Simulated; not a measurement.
# B_i (void) (+2) in a 54-atom cell of SiC (F-43m)

How does the lattice of SiC (F-43m) respond to B_i (void) at charge +2, and which states lie at the filling edge? The model is a cell of 54 host atoms with 1 B put in.

Program: an electronic-structure code. Level of theory: plane-wave PAW DFT, r2SCAN; relaxation and single points of a defect supercell at fixed charge in a uniform background. Results are calculated unless marked as measured.

### 1. The starting structure

The cell holds 55 atoms: 27 Si, 27 C and 1 B. Cell: a = 9.242 Å, b = 9.242 Å, c = 9.242 Å, α = 60.0°, β = 60.0°, γ = 60.0°. It derives from SiC (space group F-43m). Nearest the centre at fractional (0.250, 0.250, 0.917): B55 at 0.00 Å, Si25 at 1.89 Å, Si7 at 1.89 Å, Si19 at 1.89 Å, Si29 at 1.89 Å, C20 at 2.18 Å, C8 at 2.18 Å, C2 at 2.18 Å. The cell carries charge +2.

Known beforehand: the electronic dielectric constant, 7.06, and the static one, 10.43, computed on the host (DFPT, PBEsol, on the r2SCAN cell), and a cell off the functional's own equilibrium shifts the ionic part.

The cell's shortest repeat is 9.2 Å.

The total moment is held at 1 μB.

### 2. Relaxing the atoms, r2SCAN

Each atom starts 0.05 Å or so off its site in a random direction: a symmetric start keeps its symmetry, and would miss off-centre moves and Jahn–Teller distortions. Forces are taken on a 2×2×2 shifted mesh. The cell holds 2 electrons fewer than the neutral one, with a uniform background that keeps it neutral on the whole. The electron count is odd, so at least one spin is unpaired; this run locks the moment at 1 μB.

qp2_M1.relax/input.yaml

```yaml
crystal:
  lattice:
    - [0.0, 6.53488873, 6.53488873]
    - [6.53488873, 0.0, 6.53488873]
    - [6.53488873, 6.53488873, 0.0]
  atoms:
    - { symbol: Si, position: [0.0, 0.0, 0.0] }
    - { symbol: C, position: [0.08333333, 0.08333333, 0.08333333] }
    - { symbol: Si, position: [0.0, 0.0, 0.33333333] }
    - { symbol: C, position: [0.08333333, 0.08333333, 0.41666667] }
    - { symbol: Si, position: [0.0, 0.0, 0.66666667] }
    - { symbol: C, position: [0.08333333, 0.08333333, 0.75] }
    - { symbol: Si, position: [0.0, 0.33333333, 0.0] }
    - { symbol: C, position: [0.08333333, 0.41666667, 0.08333333] }
    - { symbol: Si, position: [0.0, 0.33333333, 0.33333333] }
    - { symbol: C, position: [0.08333333, 0.41666667, 0.41666667] }
    - { symbol: Si, position: [0.0, 0.33333333, 0.66666667] }
    - { symbol: C, position: [0.08333333, 0.41666667, 0.75] }
    - { symbol: Si, position: [0.0, 0.66666667, 0.0] }
    - { symbol: C, position: [0.08333333, 0.75, 0.08333333] }
    - { symbol: Si, position: [0.0, 0.66666667, 0.33333333] }
    - { symbol: C, position: [0.08333333, 0.75, 0.41666667] }
    - { symbol: Si, position: [0.0, 0.66666667, 0.66666667] }
    - { symbol: C, position: [0.08333333, 0.75, 0.75] }
    - { symbol: Si, position: [0.33333333, 0.0, 0.0] }
    - { symbol: C, position: [0.41666667, 0.08333333, 0.08333333] }
    - { symbol: Si, position: [0.33333333, 0.0, 0.33333333] }
    - { symbol: C, position: [0.41666667, 0.08333333, 0.41666667] }
    - { symbol: Si, position: [0.33333333, 0.0, 0.66666667] }
    - { symbol: C, position: [0.41666667, 0.08333333, 0.75] }
    - { symbol: Si, position: [0.33333333, 0.33333333, 0.0] }
    - { symbol: C, position: [0.41666667, 0.41666667, 0.08333333] }
    - { symbol: Si, position: [0.33333333, 0.33333333, 0.33333333] }
    - { symbol: C, position: [0.41666667, 0.41666667, 0.41666667] }
    - { symbol: Si, position: [0.33333333, 0.33333333, 0.66666667] }
    - { symbol: C, position: [0.41666667, 0.41666667, 0.75] }
    - { symbol: Si, position: [0.33333333, 0.66666667, 0.0] }
    - { symbol: C, position: [0.41666667, 0.75, 0.08333333] }
    - { symbol: Si, position: [0.33333333, 0.66666667, 0.33333333] }
    - { symbol: C, position: [0.41666667, 0.75, 0.41666667] }
    - { symbol: Si, position: [0.33333333, 0.66666667, 0.66666667] }
    - { symbol: C, position: [0.41666667, 0.75, 0.75] }
    - { symbol: Si, position: [0.66666667, 0.0, 0.0] }
    - { symbol: C, position: [0.75, 0.08333333, 0.08333333] }
    - { symbol: Si, position: [0.66666667, 0.0, 0.33333333] }
    - { symbol: C, position: [0.75, 0.08333333, 0.41666667] }
    - { symbol: Si, position: [0.66666667, 0.0, 0.66666667] }
    - { symbol: C, position: [0.75, 0.08333333, 0.75] }
    - { symbol: Si, position: [0.66666667, 0.33333333, 0.0] }
    - { symbol: C, position: [0.75, 0.41666667, 0.08333333] }
    - { symbol: Si, position: [0.66666667, 0.33333333, 0.33333333] }
    - { symbol: C, position: [0.75, 0.41666667, 0.41666667] }
    - { symbol: Si, position: [0.66666667, 0.33333333, 0.66666667] }
    - { symbol: C, position: [0.75, 0.41666667, 0.75] }
    - { symbol: Si, position: [0.66666667, 0.66666667, 0.0] }
    - { symbol: C, position: [0.75, 0.75, 0.08333333] }
    - { symbol: Si, position: [0.66666667, 0.66666667, 0.33333333] }
    - { symbol: C, position: [0.75, 0.75, 0.41666667] }
    - { symbol: Si, position: [0.66666667, 0.66666667, 0.66666667] }
    - { symbol: C, position: [0.75, 0.75, 0.75] }
    - { symbol: B, position: [0.25, 0.25, 0.916667] }
  host:
    repeats: [3, 3, 3]
    atoms:
      - { symbol: Si, position: [0.0, 0.0, 0.0] }
      - { symbol: C, position: [0.25, 0.25, 0.25] }
total_charge: 2
basis:
  ecutwfc: 500
  xc_grid: 2
hamiltonian:
  xc: r2scan
  pseudopotentials: { kind: paw, paw: { folder: soft_1 } }
kpoints:
  mp_grid: { grid: [2, 2, 2], shift: [0.5, 0.5, 0.5] }
magnetization:
  spin_polarized: true
  initial_magnetization: 1
  spin_locking: { lock_magnetization: hard }
scf:
  occupations: { method: fixed }
  max_iter: 60
output:
  forces: true
  charged_corrections:
    epsilon: 7.06
    static_epsilon: 10.43
    defect_position: [0.25, 0.25, 0.916667]
relax:
  f_tol: 0.02
  max_steps: 80
  random_displacement: { amplitude: 0.05, seed: 3425 }
checkpoint:
  write: "../qp2_M1.relax.run"
  compress: false
  write_wavefunctions: true
  write_every: 100000
```

Command:

```sh
$ dft run input.yaml --threads 4 --pin off --max-ram 7536MiB --backend cpu --events-out ev --progress --plain --runs-dir out
```

Numbers of over 12 decimals in the logs are rounded to 6 here.

The log of the run:

```text
[... repeated set-up lines and file paths are left out, and long positions are rounded to six places ...]
Warning: This run holds its total moment fixed (magnetization.spin_locking.lock_magnetization: hard) and mixes its density by anderson or broyden (scf.mixing.algorithm, typed or taken by auto). [...]
Engine: dft, aarch64-unknown-linux-gnu
Pseudopotentials: kind: paw
Pseudopotential: Si, paw, valence charge 4, recommended cutoff 500 eV (meta_gga), soft_1/Si.paw
Pseudopotential: C, paw, valence charge 4, recommended cutoff 500 eV (meta_gga), soft_1/C.paw
Pseudopotential: B, paw, valence charge 3, recommended cutoff 500 eV (meta_gga), soft_1/B.paw
Functional definition: r2SCAN
  parameter k0 = 0.174
  parameter k1 = 0.065
  parameter a1 = 4.9479
  exchange = r2scan_x(k0 = k0, k1 = k1, a1 = a1)
  correlation = r2scan_c
Crystal: 55 atoms, lattice volume = 558.142 Å³
Basis set: ecut = 500 eV, 14163 PW (Γ), exchange–correlation on 144×144×144 points (8 copies of the dense FFT grid, shifted against one another)
Bands: 164, of which v1, the nominal top of the filled ones, is band 109 counted from 1 (108 counted from 0)
Symmetry: 1 space group operations
k-points: 4 of 8 (time reversal used)
Non-local potential: Si, projectors of the file, l = 0: 2, l = 1: 2, l = 2: 1
Non-local potential: C, projectors of the file, l = 0: 2, l = 1: 2, l = 2: 1
Non-local potential: B, projectors of the file, l = 0: 2, l = 1: 2, l = 2: 1
PAW form: soft (Blöchl's): semilocal exchange-correlation on the pseudo side does not see the compensation charge
PAW frozen core: Si, regenerated for the run's functional (the file was generated under x = pbe(κ = 0.804, μ = 0.219515), c = pbe(β = 0.066725))
PAW frozen core: C, regenerated for the run's functional (the file was generated under x = pbe(κ = 0.804, μ = 0.219515), c = pbe(β = 0.066725))
PAW frozen core: B, regenerated for the run's functional (the file was generated under x = pbe(κ = 0.804, μ = 0.219515), c = pbe(β = 0.066725))
PAW one-centre angular grid: Si, 302 points (default); XC on 160 Gauss nodes
PAW one-centre angular grid: C, 302 points (default); XC on 219 of its mesh's 2255 points in the sphere
PAW one-centre angular grid: B, 302 points (default); XC on 223 of its mesh's 2233 points in the sphere
Initial density: superposition of atomic densities (chi_scale 0.1, normalization cell)
Starting moments: Σ|m| = 1 μB on 55 of 55 sites
Initial wavefunctions: pseudopotential atomic-orbital guess
Functional: x = r2scan, c = r2scan; τ floored in thin density (d = 2e-4 eV/Å³)
SCF iter   1: F=—  HF=-24270.960693 eV  |F-HF|=—  |Δ(HF+E_count)|=         —  Δρ=7.32e-2 (↑7.32e-2 ↓7.32e-2)  dr2=1.48e2  dr2_τ=3.74e0  dr2_m=5.31e-2  M=1.000 μB ∫|m|=1.003 μB  β_m=1.20  ethr=3.10e-3  ⟨swp⟩=4.0  Hψ=4572  notcnv=0  defer=416
preconditioner: auto → Resta (q_TF=auto, 2.331 Å⁻¹)  ε∞=3.9  [insulator: Δε(μ)=1.093 eV  Ē_g=13.548 eV  n_scr=112 (ndim 8)  ℏωp=23.2 eV  f_vac=0.000  ε∞_Penn≈3.9]
spin=Collinear: Resta preconditioning applied to the charge; magnetization (m = ρ↑ − ρ↓) channel mixes plain (no charge-response kernel on spin).
SCF iter   2: F=—  HF=-24241.650564 eV  |F-HF|=—  |Δ(HF+E_count)|=    2.93e1  Δρ=4.26e-2 (↑4.26e-2 ↓4.25e-2)  dr2=4.86e1  dr2_τ=2.05e-1  dr2_m=1.48e-3  M=1.000 μB ∫|m|=1.098 μB  β_m=1.20  ethr=3.10e-3  ⟨swp⟩=3.0  Hψ=2292  notcnv=0  defer=423  κ⁻¹=1.0e0(r=1)
SCF iter   3: F=—  HF=-24232.343249 eV  |F-HF|=—  |Δ(HF+E_count)|=    9.31e0  Δρ=1.61e-2 (↑1.60e-2 ↓1.61e-2)  dr2=4.28e0  dr2_τ=1.83e-2  dr2_m=1.09e-3  M=1.000 μB ∫|m|=1.152 μB  β_m=1.20  ethr=3.10e-3  ⟨swp⟩=3.0  Hψ=2061  notcnv=0  defer=419  κ⁻¹=6.1e-2(r=2)
SCF iter   4: F=—  HF=-24232.700145 eV  |F-HF|=—  |Δ(HF+E_count)|=   3.57e-1  Δρ=1.05e-2 (↑1.05e-2 ↓1.05e-2)  dr2=1.45e0  dr2_τ=7.60e-3  dr2_m=3.49e-4  M=1.000 μB ∫|m|=1.128 μB  β_m=1.20  ethr=1.97e-3  ⟨swp⟩=3.0  Hψ=1813  notcnv=0  defer=425  κ⁻¹=4.6e-3(r=3)
SCF iter   5: F=—  HF=-24232.930744 eV  |F-HF|=—  |Δ(HF+E_count)|=   2.31e-1  Δρ=2.01e-3 (↑1.86e-3 ↓2.01e-3)  dr2=8.04e-2  dr2_τ=6.01e-4  dr2_m=4.49e-4  M=1.000 μB ∫|m|=1.100 μB  β_m=1.20  ethr=6.67e-4  ⟨swp⟩=3.6  Hψ=1802  notcnv=0  defer=427  κ⁻¹=2.1e-4(r=4)
SCF iter   6: F=—  HF=-24232.937354 eV  |F-HF|=—  |Δ(HF+E_count)|=   6.61e-3  Δρ=6.69e-4 (↑6.61e-4 ↓6.69e-4)  dr2=8.59e-3  dr2_τ=9.26e-5  dr2_m=1.74e-4  M=1.000 μB ∫|m|=1.110 μB  β_m=1.20  ethr=3.70e-5  ⟨swp⟩=3.0  Hψ=1927  notcnv=0  defer=428  κ⁻¹=6.9e-5(r=5)
SCF iter   7: F=—  HF=-24232.938594 eV  |F-HF|=—  |Δ(HF+E_count)|=   1.24e-3  Δρ=4.46e-4 (↑4.44e-4 ↓4.46e-4)  dr2=2.47e-3  dr2_τ=1.64e-5  dr2_m=2.86e-6  M=1.000 μB ∫|m|=1.109 μB  β_m=1.20  ethr=3.96e-6  ⟨swp⟩=3.0  Hψ=1894  notcnv=0  defer=428  κ⁻¹=9.1e-6(r=6)
SCF iter   8: F=—  HF=-24232.939252 eV  |F-HF|=—  |Δ(HF+E_count)|=   6.57e-4  Δρ=2.13e-4 (↑2.09e-4 ↓2.13e-4)  dr2=5.10e-4  dr2_τ=5.86e-6  dr2_m=5.35e-6  M=1.000 μB ∫|m|=1.107 μB  β_m=1.20  ethr=1.14e-6  ⟨swp⟩=2.4  Hψ=1774  notcnv=0  defer=428  κ⁻¹=3.5e-6(r=7)
SCF iter   9: F=—  HF=-24232.939546 eV  |F-HF|=—  |Δ(HF+E_count)|=   2.95e-4  Δρ=5.40e-5 (↑5.36e-5 ↓5.40e-5)  dr2=5.98e-5  dr2_τ=3.14e-7  dr2_m=3.42e-7  M=1.000 μB ∫|m|=1.107 μB  β_m=1.20  ethr=2.35e-7  ⟨swp⟩=2.5  Hψ=1773  notcnv=0  defer=428  κ⁻¹=4.2e-7(r=8)
SCF iter  10: F=—  HF=-24232.939560 eV  |F-HF|=—  |Δ(HF+E_count)|=   1.34e-5  Δρ=1.99e-5 (↑1.86e-5 ↓1.99e-5)  dr2=5.73e-6  dr2_τ=4.44e-8  dr2_m=2.05e-7  M=1.000 μB ∫|m|=1.107 μB  β_m=1.20  ethr=4.61e-9  ⟨swp⟩=4.1  Hψ=3794  notcnv=0  κ⁻¹=2.6e-7(r=8)
SCF iter  11: F=—  HF=-24232.939561 eV  |F-HF|=—  |Δ(HF+E_count)|=   7.98e-7  Δρ=1.09e-5 (↑1.09e-5 ↓1.09e-5)  dr2=1.97e-6  dr2_τ=1.06e-8  dr2_m=2.89e-8  M=1.000 μB ∫|m|=1.107 μB  β_m=1.20  ethr=2.64e-9  ⟨swp⟩=3.5  Hψ=3084  notcnv=0  κ⁻¹=3.2e-7(r=8)
SCF iter  12: F=-24232.939560 eV  HF=-24232.939560 eV  |F-HF|=8.61e-8  |Δ(HF+E_count)|=   3.49e-7  Δρ=5.28e-6 (↑5.28e-6 ↓5.28e-6)  dr2=4.04e-7  dr2_τ=3.02e-9  dr2_m=1.13e-8  M=1.000 μB ∫|m|=1.107 μB  ethr=9.07e-10  ⟨swp⟩=3.1  Hψ=3081  notcnv=0
SCF 1 converged in 12 iterations: F = -24232.939560 eV  dr2 = 4.04e-7
  greatest PAW one-centre occupation: 0.722 electrons in one spin orbital (limit 2), on the B atom at site 54 (counted from 0), in its partial waves of l = 0
relax step   1: F+E_penalty+E_count = -24232.93956027 eV  Δ(F+E_penalty+E_count) = +0.000e0 eV  max|allowed force component| = 5.497e0 eV/Å  Δτ_max = 0.0000 Å  (12 SCF iters, dr2 threshold 1.00e-5 eV, accepted)
[... the SCF cycles and remarks between the steps are left out from here to the last step ...]
relax step   2: F+E_penalty+E_count = -24235.46046685 eV  Δ(F+E_penalty+E_count) = -2.521e0 eV  max|allowed force component| = 2.878e0 eV/Å  Δτ_max = 0.1158 Å  (8 SCF iters, dr2 threshold 1.00e-4 eV, accepted)
relax step   3: F+E_penalty+E_count = -24236.57772859 eV  Δ(F+E_penalty+E_count) = -1.117e0 eV  max|allowed force component| = 1.658e0 eV/Å  Δτ_max = 0.2000 Å  (8 SCF iters, dr2 threshold 1.00e-4 eV, accepted)
relax step   4: F+E_penalty+E_count = -24237.04799943 eV  Δ(F+E_penalty+E_count) = -4.703e-1 eV  max|allowed force component| = 1.195e0 eV/Å  Δτ_max = 0.2000 Å  (8 SCF iters, dr2 threshold 1.00e-4 eV, accepted)
relax step   5: F+E_penalty+E_count = -24237.13834746 eV  Δ(F+E_penalty+E_count) = -9.035e-2 eV  max|allowed force component| = 1.568e-1 eV/Å  Δτ_max = 0.0735 Å  (6 SCF iters, dr2 threshold 1.00e-4 eV, accepted)
relax step   6: F+E_penalty+E_count = -24237.14168582 eV  Δ(F+E_penalty+E_count) = -3.338e-3 eV  max|allowed force component| = 2.301e-1 eV/Å  Δτ_max = 0.0524 Å  (8 SCF iters, dr2 threshold 1.54e-6 eV, accepted)
relax step   7: F+E_penalty+E_count = -24237.15429093 eV  Δ(F+E_penalty+E_count) = -1.261e-2 eV  max|allowed force component| = 1.705e-2 eV/Å  Δτ_max = 0.0393 Å  (7 SCF iters, dr2 threshold 3.31e-6 eV, accepted)
iter 1 solved again at ethr=5.66e-10 eV; its pass at ethr=3.10e-3 eV (dr2=1.23e-6 eV) is discarded
SCF iter   1: F=—  HF=-24237.154291 eV  |F-HF|=—  |Δ(HF+E_count)|=         —  Δρ=8.76e-6 (↑8.76e-6 ↓8.73e-6)  dr2=1.23e-6  dr2_τ=6.24e-9  dr2_m=1.10e-8  M=1.000 μB ∫|m|=1.148 μB  β_m=1.20  ethr=5.66e-10  ⟨swp⟩=1.0  Hψ=3088  notcnv=0  defer=420
SCF iter   2: F=—  HF=-24237.154291 eV  |F-HF|=—  |Δ(HF+E_count)|=   2.64e-7  Δρ=6.47e-6 (↑6.45e-6 ↓6.47e-6)  dr2=6.53e-7  dr2_τ=3.02e-9  dr2_m=7.09e-10  M=1.000 μB ∫|m|=1.148 μB  β_m=1.20  ethr=5.66e-10  ⟨swp⟩=2.0  Hψ=1080  notcnv=0  defer=420  κ⁻¹=1.0e0(r=1)
SCF iter   3: F=—  HF=-24237.154291 eV  |F-HF|=—  |Δ(HF+E_count)|=   3.32e-7  Δρ=2.15e-6 (↑2.10e-6 ↓2.15e-6)  dr2=7.51e-8  dr2_τ=6.43e-10  dr2_m=1.49e-9  M=1.000 μB ∫|m|=1.148 μB  β_m=1.20  ethr=4.61e-11  ⟨swp⟩=3.0  Hψ=4196  notcnv=0  κ⁻¹=3.1e-2(r=2)
SCF iter   4: F=-24237.154291 eV  HF=-24237.154291 eV  |F-HF|=1.53e-9  |Δ(HF+E_count)|=   6.01e-8  Δρ=7.26e-7 (↑7.16e-7 ↓7.26e-7)  dr2=1.24e-8  dr2_τ=1.05e-10  dr2_m=3.31e-10  M=1.000 μB ∫|m|=1.148 μB  ethr=3.46e-11  ⟨swp⟩=4.0  Hψ=3248  notcnv=0
SCF 8 converged in 4 iterations: F = -24237.154291 eV  dr2 = 1.24e-8
relax step   8: F+E_penalty+E_count = -24237.15429122 eV  Δ(F+E_penalty+E_count) = -2.864e-7 eV  max|allowed force component| = 1.730e-2 eV/Å  Δτ_max = 0.0000 Å  (4 SCF iters, accepted)
NSCF: frozen V_eff on 4 k-points
the band table was solved once a step of the walk had ended and its energy, with any forces and stress, was formed, with the checks that follow a solve (7871 applications of the Hamiltonian). They found nothing against the state; [...]
iter 1 solved again at ethr=5.72e-12 eV; its pass at ethr=3.10e-3 eV (dr2=1.24e-8 eV) is discarded
SCF iter   1: F=—  HF=-24237.154291 eV  |F-HF|=—  |Δ(HF+E_count)|=         —  Δρ=7.27e-7 (↑7.16e-7 ↓7.27e-7)  dr2=1.24e-8  dr2_τ=1.05e-10  dr2_m=3.31e-10  M=1.000 μB ∫|m|=1.148 μB  β_m=1.20  ethr=5.72e-12  ⟨swp⟩=1.0  Hψ=3656  notcnv=0
SCF iter   2: F=-24237.154291 eV  HF=-24237.154291 eV  |F-HF|=1.48e-9  |Δ(HF+E_count)|=   2.25e-9  Δρ=5.12e-7 (↑5.12e-7 ↓5.09e-7)  dr2=6.47e-9  dr2_τ=2.04e-11  dr2_m=1.28e-11  M=1.000 μB ∫|m|=1.148 μB  ethr=5.72e-12  ⟨swp⟩=2.5  Hψ=2216  notcnv=0
SCF 9 converged in 2 iterations: F = -24237.154291 eV  dr2 = 6.47e-9
NSCF: frozen V_eff on 4 k-points
the band table was solved once a step of the walk had ended and its energy, with any forces and stress, was formed, with the checks that follow a solve (4888 applications of the Hamiltonian). They found nothing against the state; [...]
SCF converged after 2 iterations
Stability not checked: this state was not tested for a lower state beside it, because the mixer in use, unlike msr1, does not test its closes by its own steps (another_mixer; see scf.mixing.algorithm and scf.lower_state_search)
Magnetization: 1.0000 μB (109.0000 up, 108.0000 down)
Absolute magnetization: 1.1503 μB (∫|ρ↑−ρ↓|, with the PAW one-centre terms)
Spin contamination: 0.0056 ħ² per cell (⟨S²⟩ above its minimum at these occupations)
Per-site moments (μB) at R_I (Å): [(0.00300862, 0.775068), (0.035077, 0.775068), (0.00141066, 0.773956), [... 52 left out ...]
Free energy (F): -24237.154291 eV
Harris-Foulkes:  -24237.154291 eV  (|F-HF|=1.48e-9)
Internal energy: -24237.154291 eV  (E = F + TS)
E sigma→0 (E₀):  -24237.154291 eV
Fermi energy:    9.893931 (↑ 9.893931, ↓ 9.420969) eV
--- Per-component energies (eV) ---
  E_band       = 709.384445
  E_kinetic    = 3633.529889
  E_local      = -2573.073776  (includes V_loc(G=0)·N_el)
  E_nonlocal   = 1189.355918
  E_hartree    = 880.023203
  E_xc         = -2751.066445
  E_vxc        = -3195.077922  (∫ρ·V_xc dr)
  E_paw        = -16815.638049  (= ΣΔE_a)
  E_vpaw       = -254.007943  (= ΣTr[D̂ρ^β])
  E_aug_tail   = 0.000397  (compensation charges beyond the density's cutoff)
  E_vtau       = 148.611655  (kinetic-family band-sum trace: ∫τ·v_τ [+ j·A + Jᵃ·Aᵃ] dr)
  E_ewald      = -7797.534397
  E_core_change = -2.751031  (= ΣΔE_core)
  E_smearing   = -0.000000  (= −TS)
  E_closure    = 0.000000  (closes the sum)
  E_deformation_potential = 36.643376  (in the stress; not in F)
  Σ components = -24237.154291   (vs F -24237.154291, Δ=0.00e0)
--- Forces (eV/Å), atoms counted from 1 ---
  atom   1  Si    -0.00419990    -0.00475980     0.00563501
  atom   2  C     -0.00225294    -0.00325944     0.00631634
  [... 4 atoms left out ...]
  atom   7  Si    -0.00047106     0.00895212     0.00411431
  atom   8  C     -0.01698333     0.00357515     0.00585925
  [... 10 atoms left out ...]
  atom  19  Si     0.01271073     0.00433573     0.00665875
  atom  20  C      0.00525371    -0.01330793     0.00699055
  [... 3 atoms left out ...]
  atom  24  C      0.00450827    -0.00070308    -0.00583273
  atom  25  Si    -0.01591751    -0.01021393    -0.01519497
  [... 3 atoms left out ...]
  atom  29  Si     0.01015572     0.00762622     0.00412231
  atom  30  C      0.00361045     0.00490105    -0.01728398
  [... 24 atoms left out ...]
  atom  55  B      0.00007847    -0.00138711     0.00209611
  max |Σ_I F_I| component: 2.92e-4 eV/Å
--- Charged-cell corrections in eV (Makov–Payne, q = +2.000 e, ε = 10.430) ---
  F (periodic)     = -24237.154291  (uncorrected; the corrections below are reported, never added to it)
  E_corr1          = +0.968625  (monopole, q²α_M/2εL)
  F Makov-Payne    = -24236.185666  (F + E_corr1; no measured alignment; for a localised charge, not one spread in a band: unchecked)
  no potential alignment in this run, which stands beside a crystal: run the host's input off dft write-host-input, and read the two finished runs by dft place-levels (neither reads a slab, a wire or a sheet, whose cell leaves a vacuum)
--- Band table (eV; the first three rows and the last of 8) ---
  k-point 0 ↑: bands = ["-7.1201", "-5.9927", "-5.2400", "-4.8167", [... 156 left out ...] "18.3451", "18.3459", "18.5706", "18.5711"]
  k-point 1 ↑: bands = ["-7.0127", "-5.9229", "-5.7333", "-5.1418", [... 156 left out ...] "18.1519", "18.2243", "18.2487", "18.3384"]
  [... further k-points left out ...]
--- Relaxed structure (8 steps of the walk, 8 accepted, 0 SCFs on fresh bases) ---
  F+E_penalty+E_count = -24237.15429122 eV   max|allowed force component| = 1.730e-2 eV/Å
  atoms:
    - { symbol: Si, position: [-0.003778, -0.004003, -0.001213] }
    - { symbol: C, position: [0.077735, 0.077483, 0.084773] }
    [... 4 atoms left out ...]
    - { symbol: Si, position: [-0.001218, 0.326574, -0.004843] }
    - { symbol: C, position: [0.101351, 0.406965, 0.075630] }
    [... 10 atoms left out ...]
    - { symbol: Si, position: [0.326805, -0.001530, -0.004868] }
    - { symbol: C, position: [0.407166, 0.101148, 0.075577] }
    [... 3 atoms left out ...]
    - { symbol: C, position: [0.416397, 0.077505, 0.746086] }
    - { symbol: Si, position: [0.353373, 0.353396, 0.021702] }
    [... 3 atoms left out ...]
    - { symbol: Si, position: [0.326791, 0.326536, 0.667179] }
    - { symbol: C, position: [0.407206, 0.406967, 0.769765] }
    [... 24 atoms left out ...]
    - { symbol: B, position: [0.273699, 0.273181, 0.942229] }
```

The job ended after 7.6 min (4 threads of Arm Neoverse V1, shared host; peak memory 3.3 GiB).

Step by step:

```csv
step,energy less that of the first step (eV),largest force component (eV/Å)
1,0.0000,5.4967
2,-2.5209,2.8782
3,-3.6382,1.6579
4,-4.1084,1.1946
5,-4.1988,0.1568
6,-4.2021,0.2301
7,-4.2147,0.0170
8,-4.2147,0.0173
```

The atoms that moved most (Å, from the sites as typed, ahead of the random displacement, the mean shift of all atoms taken out):

```csv
atom,dx,dy,dz,length
B55,0.314,0.316,0.314,0.545
Si25,0.269,0.267,0.269,0.465
C26,0.170,0.170,0.170,0.295
C20,0.062,-0.118,0.062,0.147
C30,0.062,0.062,-0.118,0.147
C8,-0.118,0.062,0.062,0.147
Si19,-0.046,-0.080,-0.045,0.103
Si29,-0.045,-0.045,-0.080,0.102
```

The largest force component ends at 0.0173 eV/Å, within the tolerance of 0.02 eV/Å. The energy fell by 4.21 eV, counted from the randomly displaced start.

Neighbours of B55 at the end:

```csv
atom,distance (Å)
C20,1.780
C8,1.782
C30,1.783
Si25,1.806
Si19,2.163
Si7,2.164
Si29,2.165
C2,2.606
C24,2.607
C12,2.609
```

(Continued in part 2 of 2.)

[Logs are printed without paths, hosts, clocks, repeated set-up lines and the standing remarks that a program may print on its own settings, such as how far it seeks lower states.]

[Hosts, paths, dates, database ids (printed as entryN), source tags and the programs' standing remarks are cut or masked in the printed files.]

[A defect's name tells the site on which it was built; relaxed atoms can leave that site.]

[For some hosts the program warned that the k-mesh of the response run may be too coarse for force constants and the static dielectric constant; such warnings are not shown here.]
